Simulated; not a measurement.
# Vibrations at H_i in BP (F-43m)

Aim: the vibrational modes that H_i brings to BP (F-43m) at charge +1. Model: a cell of 54 host atoms with 1 H put in, relaxed beforehand.

Method: plane-wave PAW DFT, PBE; finite-displacement force constants among the atoms nearest to a defect, the others at rest; PAW set soft_1.

### Step 1. Set-up

The cell holds 55 atoms: 27 B, 27 P and 1 H. Cell: a = 9.648 Å, b = 9.648 Å, c = 9.648 Å, α = 60.0°, β = 60.0°, γ = 60.0°. It derives from BP (space group F-43m). Nearest the centre at fractional (0.189, 0.523, 0.523): H55 at 0.51 Å, P10 at 0.95 Å, B33 at 2.09 Å, B17 at 2.09 Å, B29 at 2.09 Å, P8 at 2.24 Å, P46 at 2.24 Å, P4 at 2.24 Å. The cell carries charge +1.

The cell's shortest repeat is 9.6 Å.

### Step 2. Vibrational modes, charge +1

Displacing only the atoms next to the defect is far cheaper than the whole cell and serves for modes that stay there; each atom costs up to six self-consistent solves.

The 5 atoms nearest to the defect's light atom are displaced in turn, the others stay at rest.

Input file phon.qp1/input.yaml:

```yaml
crystal:
  lattice:
    - [0.0, 6.82214757, 6.82214757]
    - [6.82214757, 0.0, 6.82214757]
    - [6.82214757, 6.82214757, 0.0]
  atoms:
    - { symbol: B, position: [0.00105384674, 0.00040221696, 0.00124175505] }
    - { symbol: P, position: [0.2508372135, 0.25068449155, 0.25152513344] }
    - { symbol: B, position: [0.00086312344, 0.00094142458, 0.33428842558] }
    - { symbol: P, position: [0.25160591177, 0.24499714972, 0.58502971358] }
    - { symbol: B, position: [0.00034408059, 0.00099147366, 0.6688024807] }
    - { symbol: P, position: [0.25031816387, 0.24932604026, 0.91978856397] }
    - { symbol: B, position: [0.0008638054, 0.3334542821, 0.00177443554] }
    - { symbol: P, position: [0.25161269409, 0.58419627341, 0.2458364399] }
    - { symbol: B, position: [0.0013556753, 0.33394353041, 0.33478071035] }
    - { symbol: P, position: [0.2297188797, 0.56230438744, 0.56314317316] }
    - { symbol: B, position: [0.0012467197, 0.33384811432, 0.66917095954] }
    - { symbol: P, position: [0.24954141797, 0.5821222047, 0.91662989608] }
    - { symbol: B, position: [0.00034551481, 0.6679667791, 0.00182689547] }
    - { symbol: P, position: [0.25031552095, 0.91895180095, 0.25016516393] }
    - { symbol: B, position: [0.00125537531, 0.66832774371, 0.334683877] }
    - { symbol: P, position: [0.2495406913, 0.9157855881, 0.58296518363] }
    - { symbol: B, position: [-0.00799593184, 0.67138811763, 0.67222223709] }
    - { symbol: P, position: [0.25052547003, 0.91643197374, 0.91727462123] }
    - { symbol: B, position: [0.33494460047, 0.00055651378, 0.00139257029] }
    - { symbol: P, position: [0.58491594878, 0.24972756425, 0.25056659165] }
    - { symbol: B, position: [0.33537669893, 0.00098917823, 0.33376938043] }
    - { symbol: P, position: [0.58636269577, 0.24932746577, 0.58374295585] }
    - { symbol: B, position: [0.3359815081, -0.00237615829, 0.66940822018] }
    - { symbol: P, position: [0.58450866537, 0.24999748821, 0.91793223309] }
    - { symbol: B, position: [0.33537917024, 0.33293243438, 0.00182610468] }
    - { symbol: P, position: [0.58636447382, 0.5829048736, 0.25016615697] }
    - { symbol: B, position: [0.33574661054, 0.3338461004, 0.33467128397] }
    - { symbol: P, position: [0.58320299142, 0.58212198506, 0.5829652469] }
    - { symbol: B, position: [0.3387921686, 0.32459402548, 0.67221717152] }
    - { symbol: P, position: [0.58385064712, 0.58310771307, 0.9172716063] }
    - { symbol: B, position: [0.33598326282, 0.66857222317, -0.00154299329] }
    - { symbol: P, position: [0.5845068932, 0.91709129461, 0.25084035057] }
    - { symbol: B, position: [0.33879522089, 0.67138590021, 0.32542865354] }
    - { symbol: P, position: [0.58385054278, 0.91643209592, 0.58394921255] }
    - { symbol: B, position: [0.34492751307, 0.6775173556, 0.67835616062] }
    - { symbol: P, position: [0.58443712183, 0.91702150583, 0.91786258955] }
    - { symbol: B, position: [0.6680052607, 0.00059149349, 0.00142949064] }
    - { symbol: P, position: [0.91773266223, 0.25031849317, 0.251155911] }
    - { symbol: B, position: [0.66781745473, 0.00040037421, 0.33447977361] }
    - { symbol: P, position: [0.91810219213, 0.25068675381, 0.58426199035] }
    - { symbol: B, position: [0.66796565924, 0.00055663338, 0.66837021449] }
    - { symbol: P, position: [0.9171453492, 0.24972717507, 0.91833845886] }
    - { symbol: B, position: [0.667814259, 0.33364383252, 0.0012373998] }
    - { symbol: P, position: [0.9181043362, 0.58342027784, 0.2515290756] }
    - { symbol: B, position: [0.66834947101, 0.33345423406, 0.33428880666] }
    - { symbol: P, position: [0.91241058087, 0.5841978081, 0.58503887932] }
    - { symbol: B, position: [0.66840129808, 0.33293340387, 0.66880433141] }
    - { symbol: P, position: [0.91674025172, 0.58290450341, 0.91979133937] }
    - { symbol: B, position: [0.6679648775, 0.66753365465, 0.00139092801] }
    - { symbol: P, position: [0.91714842729, 0.91749290988, 0.25057106262] }
    - { symbol: B, position: [0.66840074891, 0.6679664885, 0.33377132431] }
    - { symbol: P, position: [0.9167403537, 0.91895395496, 0.58374159326] }
    - { symbol: B, position: [0.66503224893, 0.6685713469, 0.66940712911] }
    - { symbol: P, position: [0.91741541292, 0.91709201838, 0.91793210587] }
    - { symbol: H, position: [0.16796829676, 0.5005543201, 0.5013916559] }
  host:
    repeats: [3, 3, 3]
    atoms:
      - { symbol: B, position: [0.0, 0.0, 0.0] }
      - { symbol: P, position: [0.75, 0.75, 0.75] }
total_charge: 1
basis:
  ecutwfc: 420
  xc_grid: 2
hamiltonian:
  xc: pbe
  pseudopotentials: { kind: paw, paw: { folder: soft_1 } }
kpoints:
  mp_grid: { grid: [1, 1, 1] }
scf:
  occupations: { method: fermi_dirac, width: 0.01 }
  max_iter: 80
output: {}
checkpoint:
  read: "../qp1.relax_smeared.run"
  write: "../phon.qp1.run"
  compress: false
  write_wavefunctions: false
  write_every: 100000
phonons:
  supercell: [1, 1, 1]
  displaced_sites: [3, 7, 9, 45, 54]
```

Command:

```bash
dft run input.yaml --threads 4 --pin off --max-ram 7536MiB --backend cpu --events-out ev --progress --plain --runs-dir out
```

Numbers of over 12 decimals in the logs are rounded to 6 here.

The log of the run:

```text
[... repeated set-up lines and file paths are left out, and long positions are rounded to six places ...]
Warning: the atoms were moved onto the symmetric positions of the space group found under crystal.symmetry.tolerance 1.0e-5 (fractional; [...]
Warning: at least one further symmetry operation maps every atom of the structure, as the run holds it, onto an atom to within 1.93e-5 (fractional), and is not used: to satisfy it, and what else the atoms miss by up to 2.00e-5, twice [...]
Warning: checkpoint.read: the run can stay near the saved state's solution: 16 site(s) moved relative to the saved geometry (max |Δs| = 1.980e-6 fractional); [...]
Engine: dft, aarch64-unknown-linux-gnu
Pseudopotentials: kind: paw
Pseudopotential: B, paw, valence charge 3, recommended cutoff 420 eV (normal), soft_1/B.paw
Pseudopotential: P, paw, valence charge 5, recommended cutoff 420 eV (normal), soft_1/P.paw
Pseudopotential: H, paw, valence charge 1, recommended cutoff 420 eV (normal), soft_1/H.paw
Functional definition: PBE
  parameter kappa = 0.804
  parameter beta = 0.066725
  exchange = pbe_x(kappa = kappa, mu = beta*pi^2/3)
  correlation = pbe_c(beta = beta)
Crystal: 55 atoms, lattice volume = 635.029 Å³
Basis set: ecut = 420 eV, 12339 PW (Γ), exchange–correlation on 144×144×144 points (8 copies of the dense FFT grid, shifted against one another)
Bands: 163, of which v1, the nominal top of the filled ones, is band 108 counted from 1 (107 counted from 0)
Symmetry: 2 space group operations
k-points: 1
Non-local potential: B, projectors of the file, l = 0: 2, l = 1: 2, l = 2: 1
Non-local potential: P, projectors of the file, l = 0: 2, l = 1: 2, l = 2: 1
Non-local potential: H, projectors of the file, l = 0: 2, l = 1: 1
PAW form: soft (Blöchl's): semilocal exchange-correlation on the pseudo side does not see the compensation charge
PAW one-centre angular grid: B, 110 points (default); XC on 64 Gauss nodes
PAW one-centre angular grid: P, 110 points (default); XC on 64 Gauss nodes
PAW one-centre angular grid: H, 110 points (default); XC on 64 Gauss nodes
Initial density: read from a saved state, or passed on in memory by an earlier SCF of this step, an earlier step, the calling program or the single point that the run made first, carried with its atoms to this geometry
Initial wavefunctions: pseudopotential atomic-orbital guess
Functional: x = pbe(κ = 0.804, μ = 0.219515), c = pbe(β = 0.066725)
iter 1 solved again at ethr=1.91e-7 eV; its pass at ethr=3.10e-3 eV (dr2=4.12e-4 eV) is discarded
SCF iter   1: F=—  HF=-24642.818943 eV  |F-HF|=—  |Δ(HF+E_count)|=         —  Δρ=2.46e-6  dr2=3.48e-8  ethr=1.91e-7  ⟨swp⟩=8.0  Hψ=1393  notcnv=0
eigensolver tolerance schedule: the retry pair's looser diagonalisation over-reported the residual by 11843.57 of it (diagonalisation noise at 2.68 of the residual, at the tolerance the schedule requests for it); [...]
preconditioner: auto → Resta (q_TF=auto, 2.279 Å⁻¹)  ε∞=5.5  [insulator: Δε(μ)=0.861 eV  Ē_g=10.173 eV  σ=0.010 eV  W_gap=1.00  n_scr=136 (ndim 8)  ℏωp=21.7 eV  f_vac=0.000  D(μ)=0.00/eV (n_scr^D=0)  ε∞_Penn≈5.5]
SCF iter   2: F=—  HF=-24642.819310 eV  |F-HF|=—  |Δ(HF+E_count)|=   3.67e-4  Δρ=1.50e-6  dr2=1.54e-8  ethr=1.61e-11  ⟨swp⟩=4.0  Hψ=422  notcnv=0
SCF iter   3: F=—  HF=-24642.819310 eV  |F-HF|=—  |Δ(HF+E_count)|=   1.93e-9  Δρ=9.15e-7  dr2=4.90e-9  ethr=7.14e-12  ⟨swp⟩=1.0  Hψ=163  notcnv=0
SCF iter   4: F=—  HF=-24642.819310 eV  |F-HF|=—  |Δ(HF+E_count)|=  2.18e-10  Δρ=2.21e-7  dr2=3.61e-10  ethr=2.27e-12  ⟨swp⟩=2.0  Hψ=244  notcnv=0
SCF iter   5: F=—  HF=-24642.819310 eV  |F-HF|=—  |Δ(HF+E_count)|=  3.64e-11  Δρ=1.60e-7  dr2=1.88e-10  ethr=1.00e-12  ⟨swp⟩=1.0  Hψ=163  notcnv=0
SCF iter   6: F=-24642.819310 eV  HF=-24642.819310 eV  |F-HF|=2.55e-11  |Δ(HF+E_count)|=  4.00e-11  Δρ=7.37e-8  dr2=3.75e-11  ethr=1.00e-12  ⟨swp⟩=12.0  Hψ=737  notcnv=0
[...]
SCF 7 converged in 4 iterations: F = -24642.819246 eV  dr2 = 2.06e-12
[...]
SCF 8 converged in 8 iterations: F = -24642.819236 eV  dr2 = 5.22e-13
[...]
SCF 9 converged in 4 iterations: F = -24642.819248 eV  dr2 = 2.12e-12
[...]
SCF 10 converged in 8 iterations: F = -24642.819246 eV  dr2 = 3.48e-13
[...]
SCF 11 converged in 4 iterations: F = -24642.819243 eV  dr2 = 1.63e-12
[...]
SCF 12 converged in 8 iterations: F = -24642.819245 eV  dr2 = 3.68e-13
[...]
SCF 13 converged in 4 iterations: F = -24642.819244 eV  dr2 = 1.32e-12
[...]
SCF 14 converged in 8 iterations: F = -24642.819244 eV  dr2 = 3.40e-13
[...]
SCF 15 converged in 5 iterations: F = -24642.819245 eV  dr2 = 2.71e-13
[...]
SCF 16 converged in 8 iterations: F = -24642.819243 eV  dr2 = 3.45e-13
[...]
SCF 17 converged in 4 iterations: F = -24642.819246 eV  dr2 = 2.22e-12
[...]
SCF 18 converged in 8 iterations: F = -24642.819245 eV  dr2 = 3.91e-13
[...]
SCF 19 converged in 4 iterations: F = -24642.819245 eV  dr2 = 1.32e-12
SCF converged after 6 iterations
Free energy (F): -24642.819310 eV
Harris-Foulkes:  -24642.819310 eV  (|F-HF|=2.55e-11)
Internal energy: -24642.819310 eV  (E = F + TS)
E sigma→0 (E₀):  -24642.819310 eV
Fermi energy:    9.581815 eV
--- Per-component energies (eV) ---
  E_band       = 607.526824
  E_kinetic    = 3304.882021
  E_local      = -1744.207778  (includes V_loc(G=0)·N_el)
  E_nonlocal   = 1063.621990
  E_hartree    = 496.152425
  E_xc         = -2887.289801
  E_vxc        = -2732.883457  (∫ρ·V_xc dr)
  E_paw        = -17180.222038  (= ΣΔE_a)
  E_vpaw       = -276.190016  (= ΣTr[D̂ρ^β])
  E_aug_tail   = -0.000882  (compensation charges beyond the density's cutoff)
  E_ewald      = -7695.755247
  E_smearing   = -0.000000  (= −TS)
  E_closure    = 0.000000  (closes the sum)
  E_deformation_potential = 16.169899  (in the stress; not in F)
  Σ components = -24642.819310   (vs F -24642.819310, Δ=0.00e0)
--- Forces (eV/Å), atoms counted from 1 ---
  atom   1  B      0.00014919     0.00017967    -0.00027450
  atom   2  P      0.00054006     0.00037029     0.00122360
  [... 1 atom left out ...]
  atom   4  P      0.00056242     0.00020338     0.00056242
  [... 3 atoms left out ...]
  atom   8  P     -0.00011541    -0.00064656    -0.00000040
  [... 1 atom left out ...]
  atom  10  P     -0.00155486    -0.00231778    -0.00155486
  [... 4 atoms left out ...]
  atom  15  B     -0.00009856    -0.00009741    -0.00009856
  [... 1 atom left out ...]
  atom  17  B     -0.00064869     0.00138868     0.00087498
  [... 9 atoms left out ...]
  atom  27  B     -0.00039072     0.00056620    -0.00102589
  [... 1 atom left out ...]
  atom  29  B      0.00084946     0.00046825     0.00084946
  [... 3 atoms left out ...]
  atom  33  B      0.00087498     0.00138868    -0.00064869
  [... 12 atoms left out ...]
  atom  46  P     -0.00000040    -0.00064656    -0.00011541
  [... 8 atoms left out ...]
  atom  55  H      0.00103496     0.00085268     0.00103496
  max |Σ_I F_I| component: 1.05e-6 eV/Å
--- Band table (eV) ---
  k-point 0: bands = ["-6.2742", "-4.9752", "-4.3316", "-4.3061", [... 155 left out ...] "15.5445", "16.5407", "17.1110", "17.2420"]
--- Phonons: 18 displaced members + reference (amplitude 0.0025 Å, Σ member SCF iterations 107) ---
  symmetry images taken by strict's conditions (phonons.symmetry_images: auto; settled by no image being taken that strict refuses)
  force constants formed among 5 of 55 sites (P 3, P 7, P 9, P 45, H 54); the other 50 at rest. The modes move the named sites alone.
  the frequencies, the zero-point energy and the sums are of the block with the acoustic sum rule laid on its rows. Row sums over every site: 1.4e-4 eV/Å² at the most
  transpose residual: 5.0e-5 eV/Å²
  largest component of a force at the reference: 2.3e-3 eV/Å on a named site, 1.4e-3 eV/Å on a site at rest
  frequencies among the named sites at Γ of the cell (cm⁻¹): 256.88 406.44 406.44 416.35 419.02 419.03 423.13 446.29 446.30 465.20 465.22 471.81 1139.86 1139.87 1965.51
  unstable modes among the named sites: 0
  frequencies as built, with no sum rule (cm⁻¹): 256.88 406.44 406.45 416.35 419.02 419.03 423.13 446.29 446.30 465.20 465.23 471.82 1139.86 1139.88 1965.52
  zero-point energy: 0.575744 eV/cell   skipped modes (ω ≤ 0): 0
  not written: the harmonic force-constant file, the file of eigenvectors (these modes' are written with the force constants), the density of states and the dispersion, which are of every site
```

It took 36 s on 4 threads of Arm Neoverse V2, shared host; peak memory 0.74 GiB; 2.2 min of CPU time.

In the SCF lines HF is the Harris–Foulkes energy and dr2 the Hartree energy of the density residual, in eV; the loop may stop once dr2 is under the threshold and the program's other checks hold. Hψ counts applications of the Hamiltonian.

Frequencies (cm⁻¹): 257, 406, 406, 416, 419, 419, 423, 446, 446, 465, 465, 472, 1140, 1140, 1966.

The highest modes, neighbours within 0.3 cm⁻¹ together, with the atoms that hold the largest share of the mass-weighted motion:

```csv
mode (cm⁻¹),modes,mostly on,share
1966,1,H55,0.98
1140,2,H55,0.99
472,1,4 P atoms,1.00
465,2,P10,0.88
446,2,3 P atoms,1.00
423,1,3 P atoms,1.00
419,2,4 P atoms,1.00
416,1,3 P atoms,0.99
```

Displacements in the mode at 1966 cm⁻¹, the longest set to 1:

```csv
atom,x,y,z
H55,-0.58,-0.58,-0.58
P10,0.02,0.02,0.02
```

The same force constants with one atom's mass changed (harmonic; one of equivalent atoms and modes; a selection: the three modes with most weight on each atom were tried, and rows pass where the shift fits the atom's share). 0.113 u is the muon, whose zero-point motion makes the harmonic value poor.

```csv
atom,mass (u),new mass (u),mode (cm⁻¹),with the new mass (cm⁻¹),old over new
H55,1.008,0.113,1966,5806,0.339
H55,1.008,0.113,1140,3392,0.336
H55,1.008,2.014,1966,1405,1.399
H55,1.008,2.014,1140,809,1.409
H55,1.008,3.016,1966,1161,1.693
H55,1.008,3.016,1140,664,1.717
```

### Step 3. What came out

```yaml
atoms_displaced: 5
highest_modes: 1966, 1140 (2 modes), 472, 465 (2 modes) cm⁻¹
highest_mode_lies_on: H55, share 0.98
```

**Reading.** The highest mode among the displaced atoms lies at 1966 cm⁻¹, with a share of 0.98 on H55. More than 3 % above the host's highest zone-centre mode (804 cm⁻¹, from a linear-response run of the host's unit cell, which may be at another functional or a lower cutoff, so it is good to some per cent) lie 1966 cm⁻¹ (H55), 1140 cm⁻¹ (2 modes, H55). A mode above the host's spectrum can't spread into the crystal, and holding atoms can only lower the highest mode, so that one is local unless the host has higher modes off the zone centre. In the relaxed cell the nearest neighbours of H55 are P10 at 1.46 Å, P8 at 2.01 Å and P4 at 2.01 Å. Deuterium moves the 1966 cm⁻¹ mode to 1405 cm⁻¹, a ratio of 1.399 against √2 = 1.414 for a hydrogen on a fixed wall. These values are harmonic: anharmonicity lowers a free stretch of hydrogen by some per cent, and for hydrogen in a short hydrogen bond or a bridge it is much larger. Limits: harmonic modes at zero temperature, the far atoms held, one cell of 55 atoms sampled at the zone centre, and PBE's own bond lengths, which move frequencies by a few per cent.

[Logs are printed without paths, hosts, clocks, repeated set-up lines and the standing remarks that a program may print on its own settings, such as how far it seeks lower states.]

[Hosts, paths, dates, database ids (printed as entryN), source tags and the programs' standing remarks are cut or masked in the printed files.]

[For some hosts the program warned that the k-mesh of the response run may be too coarse for force constants and the static dielectric constant; such warnings are not shown here.]
